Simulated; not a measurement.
## LiFeSi2O6: paramagnetic NMR shifts

Wanted: contact shifts and dipolar anisotropies of 7Li, 29Si and 17O in paramagnetic LiFeSi2O6 at 320 K.

Main program and level: unnamed code; DFT, PBEsol+U, plane-wave PAW, default files (PAW set soft_2), collinear spin, scalar-relativistic.

### 1. Set-up

The structure is monoclinic, space group Cc (No. 9). The conventional cell has a = 7.447 Å, b = 7.355 Å, c = 10.637 Å, α = 90.00°, β = 109.66°, γ = 90.00°. Fe has 4 O at 1.83 to 1.90 Å nearest. Nearest to Si lie 4 O at 1.61 to 1.67 Å. Nearest to Si lie 4 O at 1.63 to 1.67 Å. O has 2 Si at 1.67 Å and 1 Li at 2.23 Å nearest. Nearest to O lie 1 Si at 1.63 Å and 1 Fe at 1.88 Å and 1 Li at 1.97 Å. Nearest to O lie 1 Si at 1.61 Å and 1 Fe at 1.83 Å. Farther neighbours and most contacts between anions are not listed.

The cell is a computed entry of the Materials Project; it need not be the form that is stable at ambient conditions. The atoms were relaxed beforehand at this level of theory at fixed cell, with all moments parallel.

### 2. All moments parallel

The hyperfine field is read from the state with all Fe moments parallel, which stands for the saturated paramagnet. A Hubbard U holds the open shell closer to the ion than the plain functional does, which changes how much spin reaches the ligands.

Input file input.yaml:

```yaml
crystal:
  lattice:
    - [3.723665, -3.677453, 0.0]
    - [3.723665, 3.677453, 0.0]
    - [-3.57838, 0.0, 10.016861]
  atoms:
    - { symbol: Fe, position: [0.7499723854, 0.0358879477, 0.9928658163], spin: 5.0 }
    - { symbol: Fe, position: [0.0358879477, 0.7499723854, 0.4928658163], spin: 5.0 }
    - { symbol: Si, position: [-0.0045095845, 0.3426667224, 0.6703227486] }
    - { symbol: Si, position: [0.5835078274, 0.4555321966, 0.8366760019] }
    - { symbol: Si, position: [0.4555321966, 0.5835078274, 0.3366760019] }
    - { symbol: Si, position: [0.3426667224, -0.0045095845, 0.1703227486] }
    - { symbol: O, position: [0.7509414466, 0.2746734989, 0.734647674] }
    - { symbol: O, position: [0.9484318933, 0.6233575734, 0.629594802] }
    - { symbol: O, position: [0.988056686, 0.1037118082, 0.5420821852] }
    - { symbol: O, position: [0.2751739459, 0.3533486238, 0.7807520633] }
    - { symbol: O, position: [0.3533486238, 0.2751739459, 0.2807520633] }
    - { symbol: O, position: [0.3899416646, 0.6934507802, 0.4824873791] }
    - { symbol: O, position: [0.2746734989, 0.7509414466, 0.234647674] }
    - { symbol: O, position: [0.1037118082, 0.988056686, 0.0420821852] }
    - { symbol: O, position: [0.6200118528, 0.7641741168, 0.8361575315] }
    - { symbol: O, position: [0.6934507802, 0.3899416646, 0.9824873791] }
    - { symbol: O, position: [0.7641741168, 0.6200118528, 0.3361575315] }
    - { symbol: O, position: [0.6233575734, 0.9484318933, 0.129594802] }
    - { symbol: Li, position: [0.8424104104, 0.6517312042, 0.1644517979] }
    - { symbol: Li, position: [0.6517312042, 0.8424104104, 0.6644517979] }
magnetization:
  spin_polarized: true
kpoints:
  mp_grid: { grid: [4, 4, 2] }
scf:
  lower_state_search: "off"
  occupations: { method: fermi_dirac, width: 0.02 }
hamiltonian:
  xc: pbesol
  hubbard: [{ species: Fe, l: d, u_eff: 3 }]
output:
  efg:
    contact_densities: true
    quadrupole_moments_barn: { O: -0.02558, Li: -0.0401 }
  forces: false
  write_density: true
  write_potential: true
  elf: true
  volumetric_format: npy
```

Started as:

```sh
$ dft run input.yaml --threads 4 --pin off --max-ram 16384MiB --backend cpu --events-out ev --progress --plain --runs-dir out
```

Numbers of over 12 decimals in the logs are rounded to 6 here.

The log of the run:

```text
[a pick of lines, long numbers rounded; other set-up, energy and force rows are left out]
Functional definition: PBEsol
Crystal: 20 atoms, lattice volume = 274.334 Å³
Basis set: ecut = 420 eV, 5371 PW (Γ)
Symmetry: 2 space group operations
Magnetic group: BNS 9.37 (UNI 44), of the structure as read, at distance tolerance 6.5e-5 Å
k-points: 14 of 32 (time reversal used)
Functional: x = pbesol(κ = 0.804, μ = 0.123457), c = pbesol(β = 0.046)
SCF iter   1: F=—  HF=-18546.143331 eV  |F-HF|=—  |Δ(HF+E_count)|=         —  Δρ=2.11e-1 (↑4.57e-2 ↓2.11e-1)  dr2=1.86e2  dr2_m=2.34e1  M=6.435 μB ∫|m|=6.773 μB  β_m=0.30  ethr=3.10e-3  ⟨swp⟩=6.3  Hψ=10484  notcnv=0  defer=40
preconditioner: auto → Kerker (q_TF=auto, 2.396 Å⁻¹)  [metal: Δε(μ)=0.006 eV  Ē_g=14.989 eV  σ=0.020 eV  W_gap=0.07  n_scr=50 (ndim 8)  ℏωp=23.1 eV  f_vac=0.090  D(μ)=16.60/eV (n_scr^D=162)]
SCF iter   2: F=—  HF=-18538.208386 eV  |F-HF|=—  |Δ(HF+E_count)|=    7.93e0  Δρ=6.55e-2 (↑4.65e-2 ↓6.55e-2)  dr2=2.52e1  dr2_m=9.95e-1  M=10.000 μB ∫|m|=10.007 μB  β_m=1.00  ethr=3.10e-3  ⟨swp⟩=3.8  Hψ=5654  notcnv=0  defer=476
preconditioner: auto → Resta (q_TF=auto, 2.396 Å⁻¹)  ε∞=3.3  [insulator: Δε(μ)=2.851 eV  Ē_g=15.108 eV  σ=0.020 eV  W_gap=1.00  n_scr=50 (ndim 8)  ℏωp=23.1 eV  f_vac=0.084  D(μ)=0.00/eV (n_scr^D=0)  ε∞_Penn≈3.3]
SCF iter   3: F=—  HF=-18533.186158 eV  |F-HF|=—  |Δ(HF+E_count)|=    5.02e0  Δρ=2.73e-2 (↑2.73e-2 ↓2.55e-2)  dr2=6.45e0  dr2_m=2.20e-2  M=10.000 μB ∫|m|=10.011 μB  β_m=0.30  ethr=3.10e-3  ⟨swp⟩=2.7  Hψ=4936  notcnv=0  defer=481
SCF iter   4: F=—  HF=-18532.813273 eV  |F-HF|=—  |Δ(HF+E_count)|=   3.73e-1  Δρ=2.09e-2 (↑1.13e-2 ↓2.09e-2)  dr2=1.75e0  dr2_m=1.75e-1  M=10.000 μB ∫|m|=10.008 μB  β_m=0.30  ethr=3.10e-3  ⟨swp⟩=2.7  Hψ=4919  notcnv=0  defer=480
SCF iter   5: F=—  HF=-18533.155573 eV  |F-HF|=—  |Δ(HF+E_count)|=   3.42e-1  Δρ=1.50e-2 (↑9.88e-3 ↓1.50e-2)  dr2=1.52e0  dr2_m=2.58e-2  M=10.000 μB ∫|m|=10.018 μB  β_m=1.00  ethr=1.39e-3  ⟨swp⟩=2.6  Hψ=4492  notcnv=0  defer=481
SCF iter   6: F=—  HF=-18532.982800 eV  |F-HF|=—  |Δ(HF+E_count)|=   1.73e-1  Δρ=6.03e-3 (↑6.03e-3 ↓3.77e-3)  dr2=2.75e-1  dr2_m=7.15e-3  M=10.000 μB ∫|m|=10.018 μB  β_m=0.30  ethr=1.21e-3  ⟨swp⟩=2.1  Hψ=3202  notcnv=0  defer=481
SCF iter   7: F=—  HF=-18533.035251 eV  |F-HF|=—  |Δ(HF+E_count)|=   5.25e-2  Δρ=3.56e-3 (↑3.56e-3 ↓1.49e-3)  dr2=4.94e-2  dr2_m=9.16e-3  M=10.000 μB ∫|m|=10.018 μB  β_m=0.30  ethr=2.18e-4  ⟨swp⟩=2.6  Hψ=3357  notcnv=0  defer=481
SCF iter   8: F=—  HF=-18533.072688 eV  |F-HF|=—  |Δ(HF+E_count)|=   3.74e-2  Δρ=2.20e-3 (↑2.12e-3 ↓2.20e-3)  dr2=2.81e-3  dr2_m=1.09e-2  M=10.000 μB ∫|m|=10.019 μB  β_m=0.30  ethr=3.92e-5  ⟨swp⟩=2.6  Hψ=3192  notcnv=0  defer=481
SCF iter   9: F=—  HF=-18533.096389 eV  |F-HF|=—  |Δ(HF+E_count)|=   2.37e-2  Δρ=2.78e-3 (↑1.20e-3 ↓2.78e-3)  dr2=1.20e-2  dr2_m=9.12e-3  M=10.000 μB ∫|m|=10.020 μB  β_m=0.30  ethr=2.23e-6  ⟨swp⟩=2.0  Hψ=4054  notcnv=0  defer=481
SCF iter  10: F=—  HF=-18533.104594 eV  |F-HF|=—  |Δ(HF+E_count)|=   8.21e-3  Δρ=1.38e-3 (↑9.58e-4 ↓1.38e-3)  dr2=1.04e-3  dr2_m=3.39e-3  M=10.000 μB ∫|m|=10.022 μB  β_m=1.00  ethr=2.23e-6  ⟨swp⟩=2.0  Hψ=3966  notcnv=0  defer=483
[...]
SCF iter  14: F=—  HF=-18533.113587 eV  |F-HF|=—  |Δ(HF+E_count)|=   6.83e-4  Δρ=7.91e-5 (↑7.91e-5 ↓6.84e-5)  dr2=5.63e-6  dr2_m=1.19e-5  M=10.000 μB ∫|m|=10.025 μB  β_m=0.30  ethr=4.33e-9  ⟨swp⟩=2.0  Hψ=3776  notcnv=0  defer=483
SCF iter  15: F=—  HF=-18533.113839 eV  |F-HF|=—  |Δ(HF+E_count)|=   2.52e-4  Δρ=7.20e-5 (↑5.44e-5 ↓7.20e-5)  dr2=1.99e-6  dr2_m=8.89e-6  M=10.000 μB ∫|m|=10.026 μB  β_m=0.65  ethr=4.33e-9  ⟨swp⟩=2.0  Hψ=3745  notcnv=0  defer=483
SCF iter  16: F=—  HF=-18533.114122 eV  |F-HF|=—  |Δ(HF+E_count)|=   2.83e-4  Δρ=7.43e-5 (↑4.15e-5 ↓7.43e-5)  dr2=2.92e-5  dr2_m=1.39e-6  M=10.000 μB ∫|m|=10.026 μB  β_m=0.52  ethr=1.58e-9  ⟨swp⟩=3.1  Hψ=5496  notcnv=0  defer=483
SCF iter  17: F=—  HF=-18533.114117 eV  |F-HF|=—  |Δ(HF+E_count)|=   5.09e-6  Δρ=2.61e-5 (↑1.18e-5 ↓2.61e-5)  dr2=8.29e-7  dr2_m=6.72e-7  M=10.000 μB ∫|m|=10.026 μB  β_m=0.76  ethr=1.58e-9  ⟨swp⟩=2.0  Hψ=3760  notcnv=0  defer=483
iter 18 met the thresholds in force, and the SCF goes on: an eigenvalue changes by 1.16 meV, over its tolerance of 0.50 meV (output.eigenvalues, Limitations)
SCF iter  18: F=-18533.114118 eV  HF=-18533.114118 eV  |F-HF|=1.57e-8  |Δ(HF+E_count)|=   1.03e-6  Δρ=6.96e-6 (↑4.36e-6 ↓6.96e-6)  dr2=9.82e-8  dr2_m=5.37e-8  M=10.000 μB ∫|m|=10.026 μB  β_m=0.88  ethr=7.94e-11  ⟨swp⟩=12.0  Hψ=12340  notcnv=0
iter 19 met the thresholds in force, and the SCF goes on: an eigenvalue changes by 0.11 meV, over its tolerance of 0.06 meV (output.eigenvalues, Limitations)
SCF iter  19: F=-18533.114118 eV  HF=-18533.114118 eV  |F-HF|=2.54e-8  |Δ(HF+E_count)|=   9.07e-8  Δρ=2.32e-6 (↑1.84e-6 ↓2.32e-6)  dr2=3.38e-8  dr2_m=5.98e-10  M=10.000 μB ∫|m|=10.026 μB  β_m=1.00  ethr=7.79e-11  ⟨swp⟩=1.1  Hψ=6413  notcnv=0
SCF iter  20: F=-18533.114118 eV  HF=-18533.114118 eV  |F-HF|=1.82e-7  |Δ(HF+E_count)|=   4.62e-8  Δρ=4.92e-6 (↑4.49e-6 ↓4.92e-6)  dr2=2.00e-7  dr2_m=1.41e-9  M=10.000 μB ∫|m|=10.026 μB  β_m=1.00  ethr=2.68e-11  ⟨swp⟩=3.0  Hψ=4061  notcnv=0  κ⁻¹=1.0e0(r=1)
[...]
atom   2  Fe V_zz =    +3.019461   η = 0.0883   by run symmetry: allowed
            electrostatic potential = -3196.447238 V   contact ρ = 100346.346689 e/Å³   contact ρ_s (e/Å³): all electrons -4.086086, valence +6.186566
  atom   3  Si V_zz =    -1.834472   η = 0.6249   by run symmetry: allowed
            electrostatic potential = -1354.625396 V   contact ρ = 12752.918681 e/Å³   contact ρ_s (e/Å³): all electrons +0.421117, valence +0.426549
  atom   4  Si V_zz =    -1.723342   η = 0.9399   by run symmetry: allowed
            electrostatic potential = -1354.467087 V   contact ρ = 12753.082392 e/Å³   contact ρ_s (e/Å³): all electrons +0.277319, valence +0.281727
  atom   5  Si V_zz =    -1.723342   η = 0.9399   by run symmetry: allowed
            electrostatic potential = -1354.467087 V   contact ρ = 12753.082392 e/Å³   contact ρ_s (e/Å³): all electrons +0.277319, valence +0.281727
  atom   6  Si V_zz =    -1.834472   η = 0.6249   by run symmetry: allowed
            electrostatic potential = -1354.625396 V   contact ρ = 12752.918681 e/Å³   contact ρ_s (e/Å³): all electrons +0.421117, valence +0.426549
  atom   7  O  V_zz =    +8.112297   η = 0.6093   by run symmetry: allowed   C_q = -5.0176 MHz
            electrostatic potential = -617.827277 V   contact ρ = 2140.696533 e/Å³   contact ρ_s (e/Å³): all electrons +0.068289, valence +0.091132
  atom   8  O  V_zz =    +6.139794   η = 0.5409   by run symmetry: allowed   C_q = -3.7976 MHz
            electrostatic potential = -618.417029 V   contact ρ = 2141.785233 e/Å³   contact ρ_s (e/Å³): all electrons +0.715672, valence +0.972400
  atom   9  O  V_zz =    +6.171663   η = 0.2523   by run symmetry: allowed   C_q = -3.8173 MHz
            electrostatic potential = -618.724231 V   contact ρ = 2142.126367 e/Å³   contact ρ_s (e/Å³): all electrons +0.790146, valence +1.103493
  atom  10  O  V_zz =    +9.435633   η = 0.1287   by run symmetry: allowed   C_q = -5.8361 MHz
            electrostatic potential = -618.149724 V   contact ρ = 2140.136701 e/Å³   contact ρ_s (e/Å³): all electrons +0.043477, valence +0.063656
  atom  11  O  V_zz =    +9.435633   η = 0.1287   by run symmetry: allowed   C_q = -5.8361 MHz
            electrostatic potential = -618.149724 V   contact ρ = 2140.136701 e/Å³   contact ρ_s (e/Å³): all electrons +0.043477, valence +0.063656
  atom  12  O  V_zz =    +5.671897   η = 0.9768   by run symmetry: allowed   C_q = -3.5082 MHz
            electrostatic potential = -618.321006 V   contact ρ = 2141.987010 e/Å³   contact ρ_s (e/Å³): all electrons +0.475575, valence +0.699007
  atom  13  O  V_zz =    +8.112297   η = 0.6093   by run symmetry: allowed   C_q = -5.0176 MHz
            electrostatic potential = -617.827277 V   contact ρ = 2140.696533 e/Å³   contact ρ_s (e/Å³): all electrons +0.068289, valence +0.091132
  atom  14  O  V_zz =    +6.171663   η = 0.2523   by run symmetry: allowed   C_q = -3.8173 MHz
            electrostatic potential = -618.724231 V   contact ρ = 2142.126367 e/Å³   contact ρ_s (e/Å³): all electrons +0.790146, valence +1.103493
  atom  15  O  V_zz =    +5.841283   η = 0.8789   by run symmetry: allowed   C_q = -3.6130 MHz
            electrostatic potential = -618.325678 V   contact ρ = 2141.875286 e/Å³   contact ρ_s (e/Å³): all electrons +0.573768, valence +0.801030
  atom  16  O  V_zz =    +5.671897   η = 0.9768   by run symmetry: allowed   C_q = -3.5082 MHz
            electrostatic potential = -618.321006 V   contact ρ = 2141.987010 e/Å³   contact ρ_s (e/Å³): all electrons +0.475575, valence +0.699007
  atom  17  O  V_zz =    +5.841283   η = 0.8789   by run symmetry: allowed   C_q = -3.6130 MHz
            electrostatic potential = -618.325678 V   contact ρ = 2141.875286 e/Å³   contact ρ_s (e/Å³): all electrons +0.573768, valence +0.801030
  atom  18  O  V_zz =    +6.139794   η = 0.5409   by run symmetry: allowed   C_q = -3.7976 MHz
            electrostatic potential = -618.417029 V   contact ρ = 2141.785233 e/Å³   contact ρ_s (e/Å³): all electrons +0.715672, valence +0.972400
  atom  19  Li V_zz =    +0.114999   η = 0.8477   by run symmetry: allowed   C_q = -0.1115 MHz
            electrostatic potential = -166.364493 V   contact ρ = 92.916452 e/Å³   contact ρ_s (e/Å³): all electrons +0.010723, valence +0.010749
  atom  20  Li V_zz =    +0.114999   η = 0.8477   by run symmetry: allowed   C_q = -0.1115 MHz
            electrostatic potential = -166.364493 V   contact ρ = 92.916452 e/Å³   contact ρ_s (e/Å³): all electrons +0.010723, valence +0.010749
--- Band table (eV; the first three rows and the last of 28) ---
  k-point 0 ↑: bands = ["-87.1810", "-87.1810", "-53.3587", "-53.3587", "-53.2717", "-53.2717", "-53.2413", "-53.2413", "-39.7427", "-39.7427", "-16.5718", "-16.5082", "-15.2630", "-15.0579", "-15.0574", "-15.0117", "-14.7209", "-14.5621", "-14.4569", "-14.4372", "-14.2655", "-14.2572", "-5.7961", "-5.7910", "-3.8748", "-3.7053", "-3.5042", "-3.3481", "-3.2164", "-3.2035", "-3.0310", "-3.0096", "-2.9628", "-2.7371",  [...]
  k-point 1 ↑: bands = ["-87.1810", "-87.1810", "-53.3587", "-53.3587", "-53.2717", "-53.2717", "-53.2413", "-53.2413", "-39.7427", "-39.7427", "-16.5413", "-16.5413", "-15.1576", "-15.1576", "-15.0568", "-15.0568", "-14.6152", "-14.6152", "-14.4527", "-14.4527", "-14.2614", "-14.2614", "-5.7935", "-5.7935", "-3.7667", "-3.7667", "-3.4873", "-3.4873", "-3.2219", "-3.2219", "-3.0099", "-3.0099", "-2.8443", "-2.8443",  [...]
  k-point 2 ↑: bands = ["-87.1810", "-87.1810", "-53.3587", "-53.3587", "-53.2717", "-53.2717", "-53.2413", "-53.2413", "-39.7427", "-39.7427", "-16.5251", "-16.4000", "-15.5366", "-15.1023", "-15.0575", "-14.8266", "-14.6987", "-14.5787", "-14.4808", "-14.4508", "-14.3003", "-14.2616", "-5.8356", "-5.4516", "-4.0090", "-3.8437", "-3.5301", "-3.3994", "-3.3329", "-3.2209", "-3.1611", "-2.9630", "-2.8882", "-2.7941",  [...]
  k-point 13 ↓: bands = ["-82.3861", "-82.3861", "-48.6487", "-48.6487", "-48.5931", "-48.5931", "-48.5811", "-48.5811", "-39.7397", "-39.7397", "-15.9780", "-15.9780", "-15.8121", "-15.8121", "-14.4850", "-14.4850", "-14.3471", "-14.3471", "-14.2825", "-14.2825", "-13.9865", "-13.9865", "-4.5628", "-4.5628", "-4.3455", "-4.3455", "-2.1938", "-2.1938", "-1.9463", "-1.9463", "-1.8870", "-1.8870", "-1.5426", "-1.5426", [...]
Occupation matrices written to <dir>
[key lines of the parts left out:]
SCF converged after 21 iterations
Magnetization: 10.0000 μB (68.0000 up, 58.0000 down)
Free energy (F): -18533.114118 eV
Fermi energy:    3.904659 eV
```

Wall time 35 s (4 threads of Arm Neoverse V2, shared host); peak memory 1.2 GiB.

The cell holds 10.00 μB on 2 Fe, so S = 2.50. The contact field is B = (2μ₀/3) μB ρ_s, 7.769 T for 1 e/Å³, and A_iso = γB/(2πS) sums over all ions. The valence part leaves out the polarisation of the shells that the files keep in the core (H has none; for Li and Na most or all inner electrons count as valence):

```tsv
site	atom	atoms in cell	links to Fe	field (T)	valence part (T)	A_iso (MHz)
Li	19	2	3 Fe through links of 101° (1) and 112 to 116° (2)	0.0833	0.0835	0.551
Si(1)	3	2	2 Fe through links of 132° (1) and 142° (1)	3.27	3.31	-11.1
Si(2)	4	2	2 Fe through links of 120 to 124° (2)	2.15	2.19	-7.30
O(1)	7	2	no Fe within 3.2 Å	0.531	0.708	-1.23
O(2)	8	2	bonded to 1 Fe at 1.88 Å	5.56	7.55	-12.8
O(3)	9	2	bonded to 1 Fe at 1.83 Å	6.14	8.57	-14.2
O(4)	10	2	no Fe within 3.2 Å	0.338	0.495	-0.780
O(5)	12	2	bonded to 1 Fe at 1.90 Å	3.69	5.43	-8.53
O(6)	15	2	bonded to 1 Fe at 1.90 Å	4.46	6.22	-10.3
```

Spin density in the ac plane of the conventional cell at fractional y = 0.072, with atoms of Si and O and Li within 0.2 Å of it.

Ten even steps from '_' (0.0 e/Å³) to '@' (1.3 e/Å³), each cell a mean:
```
__________________________________==@@%%::
__________________________________..::..__
__________________________________________
____________________________....__________
____________________________..____________
__________________________________________
__________________________________________
__________________________________________
__________________________________________
__________________________________________
....______________________________________
....______________________________________
__________________________________________
__________________________________________
__________________________________________
__________________________________________
__________________________________________
__________________________________________
__________________________________________
__________________________________________
__________________________________________
__________________________________________
____________________________________..::..
__________________________________::%%@@--
```
Columns run along a (7.4 Å), rows up along c (10.6 Å), edges of the conventional cell, whose origin can differ from the input's. Atoms in or near the plane, at fractional coordinates: Si at (0.52, 0.34), O at (0.05, 0.54), O at (0.69, 0.84), Li at (0.75, 0.66).

[end of part 1 of 2]

[Logs are printed without paths, hosts, clocks, repeated set-up lines and the standing remarks that a program may print on its own settings, such as how far it seeks lower states.]

[Hosts, paths, dates, database ids (printed as entryN), source tags and the programs' standing remarks are cut or masked in the printed files.]
